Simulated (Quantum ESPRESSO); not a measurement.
# Calculated records

**E(M) of CaCo2P2**

The structure is tetragonal, space group I4/mmm (No. 139). The conventional cell has a = 3.846 Å, b = 3.846 Å, c = 9.520 Å, α = 90.00°, β = 90.00°, γ = 90.00°. Ca has 10 P at 3.00 to 3.48 Å and 8 Co at 3.06 Å nearest. Nearest to Co lie 4 P at 2.22 Å and 4 Co at 2.72 Å and 4 Ca at 3.06 Å. P has 4 Co at 2.22 Å and 5 P at 2.56 to 3.50 Å and 5 Ca at 3.00 to 3.48 Å nearest. Farther neighbours are not listed.

```yaml
method: LDA; plane waves with GBRV 1.5 LDA potentials, no spin-orbit coupling (and 1 further level or step)
program: Quantum ESPRESSO 7.5
settings_of_one_run: GBRV 1.5 LDA, cutoff 544.23 eV, 10×10×10 k-mesh, 39 bands, fermi-dirac occupations, smearing width 0.1 eV, collinear spin, SCF threshold 1.00e-8, starting moments 0 2 2 0 0 μB
cost: 8 runs, 21 min in all on 4 MPI ranks of AMD EPYC 7R13 (Zen 3), shared host (the runs of this entry)
notes: The run is spin-polarised, with a total moment of 0.89 μB a cell (absolute 0.95). All runs start parallel; opposed orders may lie lower.
moment_of_the_free_run: 0.89 μB a cell
energy_at_zero_total_moment: 8.61 meV a cell over the lowest
delta_e_delta_m2_from_the_lowest_point_to_1p04_and_to_0p69_mu_b: 50 and 35 meV/μB²
```

At zero total moment the site moments vanish, so the 8.6 meV a cell is the energy of forming them. The points show one minimum alone.

[Logs and program files are shortened in this print: banners, set-up blocks, solver, clock and traceback lines can be left out without a mark of their own.]

[Logs are printed without paths, hosts, clocks, repeated set-up lines and the standing remarks that a program may print on its own settings, such as how far it seeks lower states.]

[Hosts, paths, dates, database ids (printed as entryN), source tags and the programs' standing remarks are cut or masked in the printed files.]

[Where a cell is said to come from a database of computed structures, the database is the Materials Project.]
